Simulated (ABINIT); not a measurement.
# CaF2 (Fluorite): G0W0 with ABINIT, start to end

Aim: the G0W0 gap of CaF2 (Fluorite) on PBE, step by step.

Main program and level: ABINIT 10.8.3; PBE and many-body steps on it, plane waves.

## Step 1: The starting structure

The structure is cubic, space group Fm-3m (No. 225). The conventional cell has a = 5.462 Å, b = 5.462 Å, c = 5.462 Å, α = 90.00°, β = 90.00°, γ = 90.00°. Ca has 8 F at 2.37 Å nearest. Nearest to F lie 4 Ca at 2.37 Å. Farther neighbours and most contacts between anions are not listed.

The cell and positions come from the Crystallography Open Database and are kept as given unless a step says otherwise.

## Step 2: Ground state

This step: ABINIT 10.8.3; DFT, PBE, plane waves, norm-conserving pseudopotentials.

The ground-state density comes first.

File run.abi:

```
acell 3*1.0 Angstrom
rprim 
  0.000000000000 2.731000000000 2.731000000000
  2.731000000000 0.000000000000 2.731000000000
  2.731000000000 2.731000000000 -0.000000000000
ntypat 2
znucl 20 9
natom 3
typat 1 2 2
xred 
  0.000000000000 0.000000000000 0.000000000000
  0.250000000000 0.250000000000 0.250000000000
  0.750000000000 0.750000000000 0.750000000000
pp_dirpath "pseudos"
pseudos "Ca.upf, F.upf"
ecut 36
ngkpt 6 6 6
nshiftk 1
shiftk 0 0 0
kptopt 1
chksymbreak 0
nband 17
occopt 1
tolvrs 1e-10
nstep 60
prtwf 0
optforces 0
optstress 0
indata_prefix "in"
outdata_prefix "out"
tmpdata_prefix "tmp"
```

Command:

```
$ OMP_NUM_THREADS=1 mpirun -n 4 abinit run.abi > log
```

Numbers of over 12 decimals in the logs are rounded to 6 here.

What it wrote:

```text
.Version 10.8.3 of ABINIT. v10.8.2 released Aug 2026.

 Symmetries : space group Fm -3 m (#225); Bravais cF (face-center cubic)
================================================================================
 Values of the parameters that define the memory need of the present run
     intxc =       0    ionmov =       0      iscf =       7    lmnmax =       6
     lnmax =       6     mgfft =      40  mpssoang =       3    mqgrid =    3001
     natom =       3  nloc_mem =       1    nspden =       1   nspinor =       1
    nsppol =       1      nsym =      48    n1xccc =    2501    ntypat =       2
    occopt =       1   xclevel =       2
-    mband =          17        mffmem =           1         mkmem =           4
       mpw =        2858          nfft =       64000          nkpt =          16
================================================================================
  Rough estimation (10% accuracy) of disk space for files :
================================================================================

--------------------------------------------------------------------------------
------------- Echo of variables that govern the present computation ------------
--------------------------------------------------------------------------------
 -outvars: echo values of preprocessed input variables --------
            acell      1.8897261259E+00  1.8897261259E+00  1.8897261259E+00 Bohr

      chksymbreak           0
             ecut      3.60000000E+01 Hartree
-          fftalg         312

              ixc     -101130
              kpt      0.00000000E+00  0.00000000E+00  0.00000000E+00
                       1.66666667E-01  0.00000000E+00  0.00000000E+00
                       3.33333333E-01  0.00000000E+00  0.00000000E+00
                       5.00000000E-01  0.00000000E+00  0.00000000E+00
                       1.66666667E-01  1.66666667E-01  0.00000000E+00
                       3.33333333E-01  1.66666667E-01  0.00000000E+00
                       5.00000000E-01  1.66666667E-01  0.00000000E+00
                      -3.33333333E-01  1.66666667E-01  0.00000000E+00
                      -1.66666667E-01  1.66666667E-01  0.00000000E+00
   [... 5 further rows ...]
                      -3.33333333E-01  3.33333333E-01  1.66666667E-01
                      -3.33333333E-01  5.00000000E-01  1.66666667E-01
         kptrlatt        6    0    0      0    6    0      0    0    6
          kptrlen      4.37911969E+01
P           mkmem           4
            natom           3
            nband          17
            ngfft          40      40      40
             nkpt          16
            nstep          60
             nsym          48
           ntypat           2
              occ      2.000000  2.000000  2.000000  2.000000  2.000000  2.000000
                       2.000000  2.000000  2.000000  2.000000  2.000000  2.000000
                       0.000000  0.000000  0.000000  0.000000  0.000000
        optforces           0
        optstress           0
            prtwf           0
            rprim      0.0000000000E+00  2.7310000000E+00  2.7310000000E+00
[...]
spgroup         225

           tolvrs      1.00000000E-10

             xred      0.0000000000E+00  0.0000000000E+00  0.0000000000E+00
[...]
znucl       20.00000    9.00000

================================================================================

 chkinp: Checking input parameters for consistency.

================================================================================
== DATASET  1 ==================================================================
-   mpi_nproc: 4, omp_nthreads: 1 (-1 if OMP is not activated)

--- !DatasetInfo
iteration_state: {dtset: 1, }
dimensions: {natom: 3, nkpt: 16, mband: 17, nsppol: 1, nspinor: 1, nspden: 1, mpw: 2858, }
cutoff_energies: {ecut:  36.0, pawecutdg:  -1.0, }
electrons: {nelect:   2.40000000E+01, charge:   0.00000000E+00, occopt:   1.00000000E+00, tsmear:   1.00000000E-02, }

 Real(R)+Recip(G) space primitive vectors, cartesian coordinates (Bohr,Bohr^-1):
 R(1)=  0.0000000  5.1608420  5.1608420  G(1)= -0.0968834  0.0968834  0.0968834
 R(2)=  5.1608420  0.0000000  5.1608420  G(2)=  0.0968834 -0.0968834  0.0968834
 R(3)=  5.1608420  5.1608420  0.0000000  G(3)=  0.0968834  0.0968834 -0.0968834
 Unit cell volume ucvol=  2.7491073E+02 bohr^3
 Angles (23,13,12)=  6.00000000E+01  6.00000000E+01  6.00000000E+01 degrees

 getcut: wavevector=  0.0000  0.0000  0.0000  ngfft=  40  40  40
         ecut(hartree)=     36.000   => boxcut(ratio)=   2.02912

--- Pseudopotential description ------------------------------------------------
- Ca Generated using ONCVPSP code by D. R. Hamann
- 20.00000  10.00000  171031                  znucl, zion, pspdat
12 -101130 2 -1 1766                          pspcod,pspxc,lmax,lloc,mmax
     nproj     2     2     2
  pspatm : epsatm=   12.33471919
         --- l  ekb(1:nproj) -->
[...]
pspatm: atomic psp has been read  and splines computed

- F Generated using ONCVPSP code by D. R. Hamann
-  9.00000   7.00000  171031                  znucl, zion, pspdat
12 -101130 2 -1 832                           pspcod,pspxc,lmax,lloc,mmax
     nproj     2     2     1
  pspatm : epsatm=    4.87625608
         --- l  ekb(1:nproj) -->
[...]
2   -2.441503
 pspatm: atomic psp has been read  and splines computed

   5.30093553E+02                                ecore*ucvol(ha*bohr**3)
--------------------------------------------------------------------------------

_setup2: Arith. and geom. avg. npw (full set) are    2834.199    2834.169

================================================================================

--- !BeginCycle
iteration_state: {dtset: 1, }
solver: {iscf: 7, nstep: 60, nline: 4, wfoptalg: 0, }
tolerances: {tolvrs: 1.00E-10, }

     iter   Etot(hartree)      deltaE(h)  residm     vres2
 ETOT  1  -88.154865761031    -8.815E+01 8.809E-02 2.741E+02
 ETOT  2  -88.178871974641    -2.401E-02 5.204E-02 3.053E+02
 ETOT  3  -88.283308138808    -1.044E-01 4.889E-03 5.949E+00
 ETOT  4  -88.284721903224    -1.414E-03 2.727E-03 1.712E-01
 ETOT  5  -88.284735409524    -1.351E-05 2.334E-03 1.300E-02
 ETOT  6  -88.284736052255    -6.427E-07 5.783E-03 3.836E-04
 ETOT  7  -88.284736062088    -9.832E-09 1.897E-03 4.369E-06
 ETOT  8  -88.284736063206    -1.118E-09 3.032E-03 6.264E-08
 ETOT  9  -88.284736063219    -1.265E-11 6.302E-04 3.478E-09
 ETOT 10  -88.284736063216     3.126E-12 8.414E-04 4.482E-11

 At SCF step   10       vres2   =  4.48E-11 < tolvrs=  1.00E-10 =>converged.

--- !ResultsGS
iteration_state: {dtset: 1, }
comment   : Summary of ground state results
lattice_vectors:
- [  0.0000000,   5.1608420,   5.1608420, ]
- [  5.1608420,   0.0000000,   5.1608420, ]
- [  5.1608420,   5.1608420,  -0.0000000, ]
lattice_lengths: [   7.29853,    7.29853,    7.29853, ]
lattice_angles: [ 60.000,  60.000,  60.000, ] # degrees, (23, 13, 12)
lattice_volume:   2.7491073E+02
convergence: {deltae:  3.126E-12, res2:  4.482E-11, residm:  8.414E-04, diffor:  0.000E+00, }
etotal    :  -8.82847361E+01
entropy   :   0.00000000E+00
fermie    :   4.44485800E-02
cartesian_stress_tensor: null
pressure_GPa: null
xred      :
- [  0.0000E+00,   0.0000E+00,   0.0000E+00, Ca]
- [  2.5000E-01,   2.5000E-01,   2.5000E-01,  F]
- [  7.5000E-01,   7.5000E-01,   7.5000E-01,  F]
cartesian_forces: null
force_length_stats: {min: null, max: null, mean: null, }

 Integrated electronic density in atomic spheres:
 ------------------------------------------------
 Atom  Sphere_radius  Integrated_density
[...]
2        2.00000          7.07180361
    3        2.00000          7.07180361
================================================================================

 ----iterations are completed or convergence reached----

 Mean square residual over all n,k,spin=   73.289E-07; max=  84.140E-05
 reduced coordinates (array xred) for    3 atoms
       0.000000000000      0.000000000000      0.000000000000
       0.250000000000      0.250000000000      0.250000000000
       0.750000000000      0.750000000000      0.750000000000
 rms dE/dt=  0.0000E+00; max dE/dt=  0.0000E+00; dE/dt below (all hartree)
    1       0.000000000000      0.000000000000      0.000000000000
    2       0.000000000000      0.000000000000      0.000000000000
    3       0.000000000000      0.000000000000      0.000000000000

 cartesian coordinates (angstrom) at end:
    1      0.000000     0.000000     0.000000
    2      1.365500     1.365500     1.365500
    3      4.096500     4.096500     4.096500
 length scales=  1.889726125908  1.889726125908  1.889726125908 bohr
              =  1.000000000000  1.000000000000  1.000000000000 angstroms
 prteigrs : about to open file out_EIG
 Fermi (or HOMO) energy (hartree) =   0.04445   Average Vxc (hartree)=  -0.35627
 Eigenvalues (hartree) for nkpt=  16  k points:
 kpt#   1, nband= 17, wtk=  0.00463, kpt=  0.0000  0.0000  0.0000 (reduced coord)
  -1.27968   -0.68522   -0.65691   -0.57890   -0.57890   -0.57890   -0.03237   -0.03237
  -0.03237    0.03516    0.03516    0.03516    0.31390    0.38217    0.38217    0.45720
   0.45720
 prteigrs : prtvol=0 or 1, do not print more k-points.

--- !EnergyTerms
iteration_state     : {dtset: 1, }
comment             : Components of total free energy in Hartree
kinetic             :  4.57674087367182E+01
hartree             :  2.24567023832732E+01
xc                  : -1.85392509793916E+01
Ewald energy        : -6.00259886384456E+01
psp_core            :  1.92823882838467E+00
local_psp           : -7.79686075591101E+01
non_local_psp       : -1.90323883464445E+00
total_energy        : -8.82847360632157E+01
total_energy_eV     : -2.40235005264065E+03
band_energy         : -8.70401713979716E+00

== END DATASET(S) ==============================================================
================================================================================

 -outvars: echo values of variables after computation  --------
           etotal     -8.8284736063E+01
            nband          17
             nkpt          16
          spgroup         225
 [... the other variables as echoed above ...]

 Calculation completed.
```

Run time: 7.7 s. Hardware: 4 MPI ranks of Arm Neoverse V2, shared host; peak memory 0.29 GiB; 30 s of CPU time.

Numbers from this step:

- total energy: -2402.3501 eV
- gap: 7.332 eV
- k of the valence top: 0.5, 0.5, 0
- k of the conduction bottom: 0, 0, 0
- least direct gap: 7.585 eV

The gap is indirect, with the least direct gap 0.25 eV higher.

[end of part 1 of 3]

[Paths, hosts, dates, memory and timing lines, banners, echoed tables and standing remarks are left out of the program output.]

[Logs are printed without paths, hosts, clocks, repeated set-up lines and the standing remarks that a program may print on its own settings, such as how far it seeks lower states.]

[Runs of the session that timed out or met a known fault of the program may be left out.]

[Hosts, paths, dates, database ids (printed as entryN), source tags and the programs' standing remarks are cut or masked in the printed files.]

[G0W0 gaps are taken among the corrected bands and points alone; a level outside them can change the order at an edge.]

[Where the unnamed code stands beside ABINIT at settings called matched, ABINIT's density can come from a denser mesh and the files from another edition; pairs whose starting gaps differed by over 0.03 eV were left out, so agreement reads better than it is.]
